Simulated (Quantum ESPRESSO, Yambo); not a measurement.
# Quasiparticle gap of Cu2O (Cuprite) in Yambo, part 3 of 3

Wanted: ground state, empty states, screening and self-energy for Cu2O (Cuprite).

Quantum ESPRESSO 7.5 and Yambo 5.3.0; LDA and many-body steps on it, plane waves. Known limits of the many-body steps: not at the basis limit; d shell near the gap, gap tends to lie low; coarse k mesh.

So far. Step 3 (Bands along the symmetry lines): The gap is 0.508 eV, as in the run before at this level. Step 4 (Empty states on the mesh, 4×4×4 mesh, 366 bands): On this mesh the gap is 0.508 eV.

The database entry behind the starting cell differs from later determinations by our own check (0.1 to 0.3 % short, probably kX units), so it need not match the best structure at ambient conditions.

In doubt: a PseudoDojo file used here is known to give poor structures and forces, which bears on pressures, cells, forces and phonons.

**6. Screening and self-energy, 4×4×4 mesh, 366 bands, screening to 204.1 eV**

G0W0 replaces the xc potential by the self-energy, built once from these orbitals. Only a window of levels is corrected, while the sums run over the empty bands that the input names.

This step: G0W0 on LDA, plane waves, norm-conserving pseudopotentials.

Contents of gw3.in:

```
HF_and_locXC
gw0
dyson
ppa
em1d
rim_cut
RandQpts= 1000000
RandGvec= 1 RL
EXXRLvcs= 76 Ry
VXCRLvcs= 304 Ry
Chimod= "HARTREE"
% BndsRnXp
 1 | 366 |
%
NGsBlkXp= 15 Ry
% LongDrXp
 1 | 1 | 1 |
%
% GbndRnge
 1 | 366 |
%
DysSolver= "n"
ExtendOut
PPAPntXp= 27.21138 eV
% QPkrange
 1 | 1 | 43 | 46 |
%
```

On the command line:

```bash
$ OMP_NUM_THREADS=1 mpirun -n 8 yambo -F gw3.in -J gw3 -C gw3 > gw3.log
```

Output:

```text
 Yambo, version 5.3.0

 [02] CORE Variables Setup
 =========================

  [... cell, symmetries and grids as in the set-up ...]

  [02.05] Energies & Occupations
  ==============================

  [X] === General ===
  [X] Electronic Temperature                        :  0.000000  0.000000 [eV K]
  [X] Bosonic    Temperature                        :  0.000000  0.000000 [eV K]
  [X] Finite Temperature mode                       : no
  [X] El. density                                   :  0.11383E+25 [cm-3]
  [X] Fermi Level                                   :  10.91996 [eV]

  [X] === Gaps and Widths ===
  [X] Conduction Band Min                           :  0.507931 [eV]
  [X] Valence Band Max                              :  0.000000 [eV]
  [X] Filled Bands                                  :   44
  [X] Empty Bands                                   :    45   366
  [X] Direct Gap                                    :  0.507931 [eV]
  [X] Direct Gap localized at k                     :  1
  [X] Indirect Gap                                  :  0.507931 [eV]
  [X] Indirect Gap between kpts                     :  1  1
  [X] Last valence band width                       :  0.668997 [eV]
  [X] 1st conduction band width                     :  1.887473 [eV]

 [03] Transferred momenta grid and indexing
 ==========================================

 IBZ Q-points                                      :  10
 BZ  Q-points                                      :   64

 K/Q-points units:
 rlu = crystal or reduced units; cc = cartesian coordinates; iku = interal k-units

 Q [ 1]         [rlu]:  0.000000  0.000000  0.000000
 Q [ 2]         [rlu]:  0.000000  0.000000  0.250000
 Q [ 3]         [rlu]:  0.000000  0.000000 -0.500000
 Q [ 4]         [rlu]:  0.000000  0.250000  0.250000
 Q [ 5]         [rlu]:  0.000000  0.250000 -0.500000
 Q [ 6]         [rlu]:  0.000000 -0.500000 -0.500000
 Q [ 7]         [rlu]:  0.250000  0.250000  0.250000
 Q [ 8]         [rlu]:  0.250000  0.250000 -0.500000
 Q [ 9]         [rlu]:  0.250000 -0.500000 -0.500000
 Q [10]         [rlu]: -0.500000 -0.500000 -0.500000

 [04] Coloumb potential Random Integration (RIM)
 ===============================================

  [04.01] RIM initialization
  ==========================

  * Diagonal components only detected *

  8 x (sBL volume)        :  0.059433 [a.u.]
  sBZ random points       :  1000000
  Points outside the sBZ  :   7992674
  RL volume               :  0.475460 [a.u.]
  Integrated volume       :  0.475896 [a.u.]

  [04.02] RIM integrals
  =====================

  Gamma point sphere radius             :  0.070788 [a.u.]
  Points outside the sphere             :   799758
  [Int_sBZ(q=0) 1/q^2]*(Vol_sBZ)^(-1/3) =:  7.677921
                                 should be <:  7.795600

  Summary of Coulomb integrals for non-metallic bands |Q|[au] RIM/Bare

  Q [1] 0.100000E-4 0.984904 * Q [2] 0.195124 1.050352
  Q [4] 0.275947 1.049366 * Q [7] 0.337965 1.034451
  Q [3] 0.390249 1.019613 * Q [5] 0.436311 1.017741
  Q [8] 0.477955 1.015471 * Q [6] 0.551895 1.012059
  Q [9] 0.585373 1.010860 * Q [10] 0.675930 1.008585

 [05] Dipoles
 ============

  [05.01] Setup: observables and procedures
  =========================================

  [WARNING] [x,Vnl] slows the Dipoles computation. To neglect it rename the ns.kb_pp file

 [06] Dynamic Dielectric Matrix (PPA)
 ====================================

 [SLK-Inversion]  Pools        :  2
 [SLK-Inversion]  BLACS grid   :  2  2

 [WR./gw3//ndb.pp]---------------------------------------------------------------
  Brillouin Zone Q/K grids (IBZ/BZ)                :   10   64   10   64
  RL vectors                                       :   7153 [WF]
  Coulomb cutoff potential                         : none
  Electronic Temperature                           :  0.000000 [K]
  Bosonic    Temperature                           :  0.000000 [K]
  PPA    diel. fun.  energies                      : Slater exchange(X)+Perdew & Wang(C)
  wavefunctions                                    : Slater exchange(X)+Perdew & Wang(C)
  Global Gauge                                     : length
  X matrix size                                    :   515
  X band range                                     :     1   366
  X e/h energy range                               : -1.000000 -1.000000 [eV]
  X Time ordering                                  : R
  X Hxc Kernel                                     : HARTREE
  X Drude frequency                                :  0.000000  0.000000
  X poles                                          :  100.0000 [o/o]
  RL vectors in the sum                            :   7153
  [r,Vnl] included                                 : yes
  Field direction                                  :  0.577350E-5  0.577350E-5  0.577350E-5
  BZ energy Double Grid                            : no
  BZ energy DbGd points                            : 0
  BZ Q point size factor                           : -1.000000
  X Optical Averaged directions                    : none

 [07] Local Exchange-Correlation + Non-Local Fock
 ================================================

 [VXC] Plane waves :   46753
 [EXS] Plane waves :   5887

 QP @ state[ 1 ] K range:  1  1
 QP @ state[ 1 ] b range:   43   46

 [xc] Functional : Slater exchange(X)+Perdew & Wang(C)
 [xc] LIBXC used to calculate xc functional
  PP Number of Atomic Species                      :  2
  NLCC RL compoments                               :   46753
  PP Number of Atomic Species                      :  2
  NLCC RL compoments                               :   46753

 [xc] E_xc :  -76.19107 [Ha]
      E_xc :  -152.3821 [Ry]

  Local XC kind (lXC) : Slater exchange(X)+Perdew & Wang(C)
  Non-Local XC kind (nlXC) : Hartree-Fock

  Corrections @ K [1] :  [eV]
 <43|nlXC|43> = -35.18527 -0.28159E-17 <43|lXC|43> = -29.28834  0.10031E-15
 <44|nlXC|44> = -35.18525  0.47656E-18 <44|lXC|44> = -29.28834 -0.18882E-15
 <45|nlXC|45> = -25.55016  0.49108E-18 <45|lXC|45> = -27.93615  0.75527E-15
 <46|nlXC|46> = -6.565774  0.22951E-17 <46|lXC|46> = -10.40199  0.000000

 [08] Dyson equation: Newton solver
 ==================================

  [08.01] G0W0 (W PPA)
  ====================

  [  GW  ] Bands range     :     1   366
  [GW/PPA] G damping       :  0.100000 [eV]

  QP @ state[ 1 ] K range:  1  1
  QP @ state[ 1 ] b range:   43   46

   Sc/G bands                                       :     1   366
   Sc/G damping                                     :  0.100000 ev
   Sc bands terminator                              : no
   Sx RL components                                 :   5887

   QP @ state[ 1 ] K range                          :  1  1
   QP @ state[ 1 ] b range                          :   43   46
   GF energies kind                                 : Slater exchange(X)+Perdew & Wang(C)
   GF WF`s kind                                     : Slater exchange(X)+Perdew & Wang(C)
   Xs energies kind                                 : Slater exchange(X)+Perdew & Wang(C)
   Xs WF`s kind                                     : Slater exchange(X)+Perdew & Wang(C)

 [11] Game Over & Game summary
```

Hardware: 8 MPI ranks of Arm Neoverse V1, shared host.

Numbers from this step:

| Property | Result |
| --- | --- |
| G0W0 gap on the points computed | 1.380 eV |
| starting gap on the mesh | 0.5079 eV |
| k of the valence top | 0, 0, 0 |
| k of the conduction bottom | 0, 0, 0 |
| least direct G0W0 gap on the computed points | 1.380 eV |
| Z at the valence top | 0.7350 |
| Z at the conduction bottom | 0.7420 |

The gap on the mesh goes from 0.51 eV to 1.38 eV, a correction of +0.87 eV.

Limits: finite bands, cutoff and mesh; d shell near the gap, gap tends to lie low; coarse k mesh. v1 is the top filled band, c1 the lowest empty one. Levels before and after the correction, in eV, zero at the valence-band top of each column:

|  | conduction bottom | valence top |
| --- | --- | --- |
| Kohn-Sham | 0.51 | 0.00 |
| G0W0 | 1.38 | 0.00 |

|  | level | energy (eV) |
| --- | --- | --- |
| Kohn-Sham | Γ v2-v1 | 0.000 |
| Kohn-Sham | Γ c1 | 0.508 |
| Kohn-Sham | Γ c2 | 1.194 |
| G0W0 | Γ v2-v1 | 0.000 |
| G0W0 | Γ c1 | 1.380 |
| G0W0 | Γ c2 | 1.458 |

**7. Where the time went**

Times are wall times on the hardware named with each run, good to a factor of about two.

| step | time | memory (GiB) |
| --- | --- | --- |
| ground state | 19 s | 0.8 |
| bands along the symmetry lines | 8.6 s | 0.66 |
| empty states on the mesh | 54 s | 1.2 |

**8. Outcome**

| Property | Result |
| --- | --- |
| LDA gap | 0.51 eV, direct |
| G0W0 gap on the mesh | 1.38 eV |
| GW settings | 4×4×4 mesh, 366 bands, screening to 204.1 eV, Godby-Needs plasmon pole |
| known limits | not at the basis limit; d shell near the gap, gap tends to lie low; coarse k mesh |

What this shows: G0W0 moves the gap on the mesh from 0.51 eV to 1.38 eV (+0.87 eV), with Z of 0.74 and 0.74 at the edges. Only 1 of the mesh's irreducible points was corrected, so a valley elsewhere could overtake. The dearest step here is «screening and self-energy». Bands and cutoff are finite, so the gap is not at the basis limit. The miss can reach some tenths of an eV and take either sign; the mesh is an error of its own. In the G0W0 run levels were corrected at 1 k point alone, so a gap called «on the mesh» is the least over those, and an edge elsewhere would be missed. The 4×4×4 mesh is coarse for this cell, which bears on the long-range parts of exchange and screening. A d shell, filled or nearly so, lies near the gap. One-shot GW converges very slowly in bands there, not always from below, and on a semilocal start the gap tends to come out low; starts rich in exact exchange can overshoot instead.

[Paths, hosts, dates, memory and timing lines, banners, echoed tables and standing remarks are left out of the program output.]

[Logs are printed without paths, hosts, clocks, repeated set-up lines and the standing remarks that a program may print on its own settings, such as how far it seeks lower states.]

[Runs of the session that timed out or met a known fault of the program may be left out.]

[Hosts, paths, dates, database ids (printed as entryN), source tags and the programs' standing remarks are cut or masked in the printed files.]
